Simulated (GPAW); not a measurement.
# Optical spectrum of BP, level by level

Aim: to see which settings the spectrum of BP depends on, and what each costs.

Program: GPAW 26.7.0. Level of theory: DFT, PBE, plane-wave PAW (GPAW data sets), scalar-relativistic, RPA, optical limit. Results are calculated unless marked as measured.

Most raw output is cut from this account.

### 1. The structure

The structure is cubic, space group F-43m (No. 216). Conventional cell: a = 4.538 Å, b = 4.538 Å, c = 4.538 Å, α = 90.00°, β = 90.00°, γ = 90.00°. Nearest to P lie 4 B at 1.97 Å. Nearest to B lie 4 P at 1.97 Å. Farther neighbours are not listed.

Coordinates:

```cif
data_structure
_symmetry_space_group_name_H-M 'F-43m'
_symmetry_Int_Tables_number 216
_cell_length_a 4.5380
_cell_length_b 4.5380
_cell_length_c 4.5380
_cell_angle_alpha 90.000
_cell_angle_beta 90.000
_cell_angle_gamma 90.000
_cell_volume 93.45
loop_
_atom_site_label
_atom_site_type_symbol
_atom_site_symmetry_multiplicity
_atom_site_Wyckoff_symbol
_atom_site_fract_x
_atom_site_fract_y
_atom_site_fract_z
_atom_site_occupancy
P1 P 4 c 0.25000 0.25000 0.25000 1
B1 B 4 a 0.00000 0.00000 0.00000 1
```

### 2. Bands for the response

At the fixed density, many empty bands are solved on the mesh of the response, since the spectrum sums over them.

This step: DFT, PBE, plane-wave PAW (GPAW data sets), scalar-relativistic, bands at fixed density (GPAW 26.7.0).

File nscf.py:

```python
from ase.dft.bandgap import bandgap
from gpaw import GPAW, FermiDirac

calc = GPAW('gs.gpw').fixed_density(kpts={'size': (15, 15, 15), 'gamma': True}, nbands=26, convergence={'bands': 20},
                                    occupations=FermiDirac(0.001), txt='nscf.txt')
print('gap (eV)', bandgap(calc, output=None)[0])
print('direct gap (eV)', bandgap(calc, direct=True, output=None)[0])
print('top band over the Fermi level (eV)', min(calc.get_eigenvalues(kpt=k)[19] for k in range(len(calc.get_ibz_k_points()))) - calc.get_fermi_level())
calc.write('full.gpw', mode='all')
```

Launch:

```
> OMP_NUM_THREADS=1 python nscf.py
```

The job ended after 32 s (1 thread of Arm Neoverse V2, shared host; peak memory 0.18 GiB).

This step gave:

- gap on the k-mesh: 1.245 eV
- direct gap on the mesh: 3.406 eV

### 3. Dielectric function, RPA

Local fields let the induced charge screen the field inside the cell, which as a rule lowers ε, most along directions where the density is uneven.

This step: DFT, PBE, plane-wave PAW (GPAW data sets), scalar-relativistic, RPA, optical limit (GPAW 26.7.0).

File df.py:

```python
from gpaw.response.df import DielectricFunction

df = DielectricFunction('full.gpw', frequencies={'type': 'nonlinear', 'domega0': 0.03, 'omega2': 8},
                        ecut=70,
                        eta=0.12,
                        nbands=20,
                        txt='df.txt')
for direction in ['x']:
    df.get_dielectric_function(xc='RPA', direction=direction, filename=f'df_{direction}.csv')
```

Launch:

```
> OMP_NUM_THREADS=1 python df.py
```

Wall time 4.6 s (1 thread); peak memory 0.21 GiB.

Numbers from this step:

| Property | Result |
| --- | --- |
| electronic dielectric constant ε∞, mean over x, y and z (by symmetry where fewer were run) | 8.816 |
| main peak of Im epsilon, first axis | 5.794 eV |

The Im ε, E ∥ x has structure finer than the step of the table below, so its rows give means over 0.5 eV, whole bins alone (the curve runs from 0 to 14.0 eV). Peaks (eV: height): 5.82: 30.4, 6.44: 30.0.

Values under the direct gap are tails of Lorentzian lines. Im ε, E ∥ x against photon energy; means over each step:

photon energy (eV), Im ε, E ∥ x and a bar:
```
      0.5        0.0 
      1.0        0.1 
      1.5        0.1 
      2.0        0.2 
      2.5        0.2 
      3.0        0.5 #
      3.5        2.2 ###
      4.0        4.2 #####
      4.5        6.9 #########
      5.0       10.3 #############
      5.5       20.3 ##########################
      6.0       23.7 ##############################
      6.5       23.3 #############################
      7.0       11.8 ###############
      7.5        7.3 #########
      8.0        7.3 #########
      8.5        7.6 ##########
      9.0        5.2 #######
      9.5        3.3 ####
     10.0        2.7 ###
     10.5        3.0 ####
     11.0        2.8 ####
     11.5        2.3 ###
     12.0        1.5 ##
     12.5        1.6 ##
     13.0        1.5 ##
     13.5        1.3 ##
```

### 4. Scissors of 2 eV

The gap is opened by hand; the transitions move up and the static response falls.

df.py, as its differences from that of step 3:

```diff
@@ -6,2 +6,3 @@
                         nbands=20,
+                        eshift=2,
                         txt='df.txt')
```

Launch:

```
> OMP_NUM_THREADS=1 python df.py
```

Elapsed: 4.6 s, on 1 thread; peak memory 0.21 GiB.

Numbers from this step:

- electronic dielectric constant ε∞, mean over x, y and z (by symmetry where fewer were run): 6.955
- main peak of Im epsilon, first axis: 7.789 eV

The Im ε has structure finer than the step of the table below, so its rows give means over 0.5 eV, whole bins alone (the curve runs from 0 to 14.0 eV). Peaks (eV: height): base run 5.82: 30.4, 6.44: 30.0; scissors of 2 eV 7.79: 30.5, 8.45: 29.7.

The runs together. Table of Im ε by photon energy; means over each step:

| photon energy (eV) | base run | scissors of 2 eV |
| --- | --- | --- |
| 0.5 | 0.0273 | 0.0108 |
| 1.0 | 0.0579 | 0.0222 |
| 1.5 | 0.0960 | 0.0348 |
| 2.0 | 0.150 | 0.0496 |
| 2.5 | 0.242 | 0.0677 |
| 3.0 | 0.481 | 0.0913 |
| 3.5 | 2.17 | 0.124 |
| 4.0 | 4.23 | 0.174 |
| 4.5 | 6.86 | 0.263 |
| 5.0 | 10.3 | 0.502 |
| 5.5 | 20.3 | 2.19 |
| 6.0 | 23.7 | 4.27 |
| 6.5 | 23.3 | 6.89 |
| 7.0 | 11.8 | 10.4 |
| 7.5 | 7.26 | 20.4 |
| 8.0 | 7.29 | 23.8 |
| 8.5 | 7.65 | 23.4 |
| 9.0 | 5.23 | 11.9 |
| 9.5 | 3.26 | 7.34 |
| 10.0 | 2.67 | 7.35 |
| 10.5 | 2.98 | 7.71 |
| 11.0 | 2.84 | 5.30 |
| 11.5 | 2.25 | 3.30 |
| 12.0 | 1.51 | 2.70 |
| 12.5 | 1.56 | 3.02 |
| 13.0 | 1.47 | 2.87 |
| 13.5 | 1.32 | 2.28 |

ε∞ goes from 8.82 to 6.96 and the main peak goes from 5.79 to 7.79 eV, at about the same cost with the bands' step included (this step alone took 4.6 s, against 4.6 s).

### 5. Scissors of 3 eV

df.py, as its differences from that of step 4:

```diff
@@ -6,3 +6,3 @@
                         nbands=20,
-                        eshift=2,
+                        eshift=3,
                         txt='df.txt')
```

Launch:

```
> OMP_NUM_THREADS=1 python df.py
```

Wall time 4.7 s (1 thread); peak memory 0.21 GiB.

This step gave:

- electronic dielectric constant ε∞, mean over x, y and z (by symmetry where fewer were run): 6.335
- main peak of Im epsilon, first axis: 8.792 eV

The Im ε has structure finer than the step of the table below, so its rows give means over 0.5 eV, whole bins alone (the curve runs from 0 to 14.0 eV). Peaks (eV: height): base run 5.82: 30.4, 6.44: 30.0; scissors of 3 eV 8.77: 30.3, 9.42: 29.9.

The runs together. Im ε against photon energy; means over each step:

| photon energy (eV) | base run | scissors of 3 eV |
| --- | --- | --- |
| 0.5 | 0.0273 | 0.00751 |
| 1.0 | 0.0579 | 0.0153 |
| 1.5 | 0.0960 | 0.0238 |
| 2.0 | 0.150 | 0.0333 |
| 2.5 | 0.242 | 0.0444 |
| 3.0 | 0.481 | 0.0579 |
| 3.5 | 2.17 | 0.0751 |
| 4.0 | 4.23 | 0.0978 |
| 4.5 | 6.86 | 0.130 |
| 5.0 | 10.3 | 0.180 |
| 5.5 | 20.3 | 0.268 |
| 6.0 | 23.7 | 0.507 |
| 6.5 | 23.3 | 2.20 |
| 7.0 | 11.8 | 4.28 |
| 7.5 | 7.26 | 6.91 |
| 8.0 | 7.29 | 10.4 |
| 8.5 | 7.65 | 20.4 |
| 9.0 | 5.23 | 23.9 |
| 9.5 | 3.26 | 23.4 |
| 10.0 | 2.67 | 11.9 |
| 10.5 | 2.98 | 7.36 |
| 11.0 | 2.84 | 7.37 |
| 11.5 | 2.25 | 7.74 |
| 12.0 | 1.51 | 5.31 |
| 12.5 | 1.56 | 3.32 |
| 13.0 | 1.47 | 2.71 |
| 13.5 | 1.32 | 3.04 |

ε∞ goes from 8.82 to 6.33 and the main peak goes from 5.79 to 8.79 eV, at about the same cost with the bands' step included (this step alone took 4.7 s, against 4.6 s).

### 6. ALDA kernel

The adiabatic LDA kernel adds short-range exchange and correlation to the response; in crystals it binds no excitons.

This step: DFT, PBE, plane-wave PAW (GPAW data sets), scalar-relativistic, linear-response TDDFT with the ALDA kernel, optical limit (GPAW 26.7.0).

File df.py:

```python
from gpaw.response.df import DielectricFunction

df = DielectricFunction('full.gpw', frequencies={'type': 'nonlinear', 'domega0': 0.03, 'omega2': 8},
                        ecut=70,
                        eta=0.12,
                        nbands=20,
                        txt='df.txt')
for direction in ['x']:
    df.get_dielectric_function(xc='ALDA', direction=direction, filename=f'df_{direction}.csv')
```

Launch:

```
> OMP_NUM_THREADS=1 python df.py
```

Wall time 5.2 s (1 thread); peak memory 0.35 GiB.

This step gave:

```
electronic dielectric constant ε∞, mean over x, y and z (by symmetry where fewer were run) : 9.233
main peak of Im epsilon, first axis                                                        : 5.763 eV
```

The Im ε has structure finer than the step of the table below, so its rows give means over 0.5 eV, whole bins alone (the curve runs from 0 to 14.0 eV). Peaks (eV: height): base run 5.82: 30.4, 6.44: 30.0; ALDA kernel 5.77: 33.8, 6.39: 30.4.

The runs together. Table of Im ε by photon energy; means over each step:

| photon energy (eV) | base run | ALDA kernel |
| --- | --- | --- |
| 0.5 | 0.0273 | 0.0295 |
| 1.0 | 0.0579 | 0.0625 |
| 1.5 | 0.0960 | 0.104 |
| 2.0 | 0.150 | 0.162 |
| 2.5 | 0.242 | 0.262 |
| 3.0 | 0.481 | 0.519 |
| 3.5 | 2.17 | 2.31 |
| 4.0 | 4.23 | 4.55 |
| 4.5 | 6.86 | 7.56 |
| 5.0 | 10.3 | 11.8 |
| 5.5 | 20.3 | 23.9 |
| 6.0 | 23.7 | 25.5 |
| 6.5 | 23.3 | 23.2 |
| 7.0 | 11.8 | 11.3 |
| 7.5 | 7.26 | 7.20 |
| 8.0 | 7.29 | 7.45 |
| 8.5 | 7.65 | 7.41 |
| 9.0 | 5.23 | 4.90 |
| 9.5 | 3.26 | 3.09 |
| 10.0 | 2.67 | 2.62 |
| 10.5 | 2.98 | 2.94 |
| 11.0 | 2.84 | 2.68 |
| 11.5 | 2.25 | 2.10 |
| 12.0 | 1.51 | 1.44 |
| 12.5 | 1.56 | 1.52 |
| 13.0 | 1.47 | 1.41 |
| 13.5 | 1.32 | 1.25 |

ε∞ goes from 8.82 to 9.23 and the main peak goes from 5.79 to 5.76 eV, at about the same cost with the bands' step included (this step alone took 5.2 s, against 4.6 s).

### 7. ALDA kernel with scissors of 0.5 eV

ALDA on top of RPA lets exchange and correlation respond too.

df.py, as its differences from that of step 6:

```diff
@@ -6,2 +6,3 @@
                         nbands=20,
+                        eshift=0.5,
                         txt='df.txt')
```

Launch:

```
> OMP_NUM_THREADS=1 python df.py
```

Wall time 5.4 s (1 thread); peak memory 0.35 GiB.

Read-outs, printed or worked out from the files:

| Property | Result |
| --- | --- |
| electronic dielectric constant ε∞, mean over x, y and z (by symmetry where fewer were run) | 8.609 |
| main peak of Im epsilon, first axis | 6.264 eV |

The Im ε has structure finer than the step of the table below, so its rows give means over 0.5 eV, whole bins alone (the curve runs from 0 to 14.0 eV). Peaks (eV: height): base run 5.82: 30.4, 6.44: 30.0; ALDA kernel with scissors of 0.5 eV 6.28: 33.7, 6.87: 30.1.

The runs together. The Im ε by photon energy; means over each step:

| photon energy (eV) | base run | ALDA kernel with scissors of 0.5 eV |
| --- | --- | --- |
| 0.5 | 0.0273 | 0.0225 |
| 1.0 | 0.0579 | 0.0472 |
| 1.5 | 0.0960 | 0.0766 |
| 2.0 | 0.150 | 0.115 |
| 2.5 | 0.242 | 0.172 |
| 3.0 | 0.481 | 0.270 |
| 3.5 | 2.17 | 0.526 |
| 4.0 | 4.23 | 2.31 |
| 4.5 | 6.86 | 4.56 |
| 5.0 | 10.3 | 7.57 |
| 5.5 | 20.3 | 11.8 |
| 6.0 | 23.7 | 23.9 |
| 6.5 | 23.3 | 25.5 |
| 7.0 | 11.8 | 23.2 |
| 7.5 | 7.26 | 11.4 |
| 8.0 | 7.29 | 7.21 |
| 8.5 | 7.65 | 7.45 |
| 9.0 | 5.23 | 7.41 |
| 9.5 | 3.26 | 4.91 |
| 10.0 | 2.67 | 3.09 |
| 10.5 | 2.98 | 2.63 |
| 11.0 | 2.84 | 2.95 |
| 11.5 | 2.25 | 2.68 |
| 12.0 | 1.51 | 2.11 |
| 12.5 | 1.56 | 1.45 |
| 13.0 | 1.47 | 1.52 |
| 13.5 | 1.32 | 1.42 |

ε∞ goes from 8.82 to 8.61 and the main peak goes from 5.79 to 6.26 eV, at about the same cost with the bands' step included (this step alone took 5.4 s, against 4.6 s). Kernel and scissors change together here, so their effects are mixed.

### 8. ALDA kernel with scissors of 1 eV

df.py, as its differences from that of step 7:

```diff
@@ -6,3 +6,3 @@
                         nbands=20,
-                        eshift=0.5,
+                        eshift=1,
                         txt='df.txt')
```

Launch:

```
> OMP_NUM_THREADS=1 python df.py
```

The job ended after 5.3 s (1 thread; peak memory 0.35 GiB).

Numbers from this step:

```
electronic dielectric constant ε∞, mean over x, y and z (by symmetry where fewer were run) : 8.079
main peak of Im epsilon, first axis                                                        : 6.763 eV
```

The Im ε has structure finer than the step of the table below, so its rows give means over 0.5 eV, whole bins alone (the curve runs from 0 to 14.0 eV). Peaks (eV: height): base run 5.82: 30.4, 6.44: 30.0; ALDA kernel with scissors of 1 eV 6.76: 33.7, 7.38: 30.2.

The runs together. The Im ε by photon energy; means over each step:

| photon energy (eV) | base run | ALDA kernel with scissors of 1 eV |
| --- | --- | --- |
| 0.5 | 0.0273 | 0.0177 |
| 1.0 | 0.0579 | 0.0367 |
| 1.5 | 0.0960 | 0.0587 |
| 2.0 | 0.150 | 0.0862 |
| 2.5 | 0.242 | 0.123 |
| 3.0 | 0.481 | 0.179 |
| 3.5 | 2.17 | 0.276 |
| 4.0 | 4.23 | 0.531 |
| 4.5 | 6.86 | 2.32 |
| 5.0 | 10.3 | 4.57 |
| 5.5 | 20.3 | 7.56 |
| 6.0 | 23.7 | 11.8 |
| 6.5 | 23.3 | 23.9 |
| 7.0 | 11.8 | 25.5 |
| 7.5 | 7.26 | 23.2 |
| 8.0 | 7.29 | 11.4 |
| 8.5 | 7.65 | 7.21 |
| 9.0 | 5.23 | 7.46 |
| 9.5 | 3.26 | 7.42 |
| 10.0 | 2.67 | 4.91 |
| 10.5 | 2.98 | 3.10 |
| 11.0 | 2.84 | 2.63 |
| 11.5 | 2.25 | 2.95 |
| 12.0 | 1.51 | 2.69 |
| 12.5 | 1.56 | 2.11 |
| 13.0 | 1.47 | 1.45 |
| 13.5 | 1.32 | 1.52 |

ε∞ goes from 8.82 to 8.08 and the main peak goes from 5.79 to 6.76 eV, at about the same cost with the bands' step included (this step alone took 5.3 s, against 4.6 s). Kernel and scissors change together here, so their effects are mixed.

### 9. Cost and result

Times include the step that made the bands; memory is that of the last step alone.

Times are for 1 thread of Arm Neoverse V2, shared host. Results by setting:

| no. | run | electronic dielectric constant ε∞, mean over x, y and z (by symmetry where fewer were run) | main peak of Im epsilon, first axis (eV) | time | memory (GiB) |
| --- | --- | --- | --- | --- | --- |
| 1 | dielectric function, RPA | 8.816 | 5.794 | 36 s | 0.21 |
| 2 | scissors of 2 eV | 6.955 | 7.789 | 36 s | 0.21 |
| 3 | scissors of 3 eV | 6.335 | 8.792 | 36 s | 0.21 |
| 4 | ALDA kernel | 9.233 | 5.763 | 37 s | 0.35 |
| 5 | ALDA kernel with scissors of 0.5 eV | 8.609 | 6.264 | 37 s | 0.35 |
| 6 | ALDA kernel with scissors of 1 eV | 8.079 | 6.763 | 37 s | 0.35 |

### 10. Summary of results

```json
{
  "electronic dielectric constant ε∞, mean over x, y and z (by symmetry where fewer were run) (RPA)": "8.82",
  "main peak of Im epsilon, first axis": "5.79 eV"
}
```

**Reading.** ε∞ moves most in “scissors of 3 eV” (-28 %), “scissors of 2 eV” (-21 %) and “ALDA kernel with scissors of 1 eV” (-8 %). On the mesh the gap is 1.25 eV and the least direct gap 3.41 eV, so on this mesh the band edges lie at different points. Across the runs of step 9 the electronic dielectric constant ε∞, mean over x, y and z (by symmetry where fewer were run) runs from 6.33 (scissors of 3 eV) to 9.23 (ALDA kernel). In the base spectrum excitons and phonon-assisted transitions are missing; PBE gaps are as a rule too small, which pulls the onset down and ε∞ up. The sum runs over mesh points, so small or evenly spaced maxima can still be ripples of the mesh.

[Machine, clock and banner lines and Python warnings are left out of the logs.]

[Logs are printed without paths, hosts, clocks, repeated set-up lines and the standing remarks that a program may print on its own settings, such as how far it seeks lower states.]

[Hosts, paths, dates, database ids (printed as entryN), source tags and the programs' standing remarks are cut or masked in the printed files.]
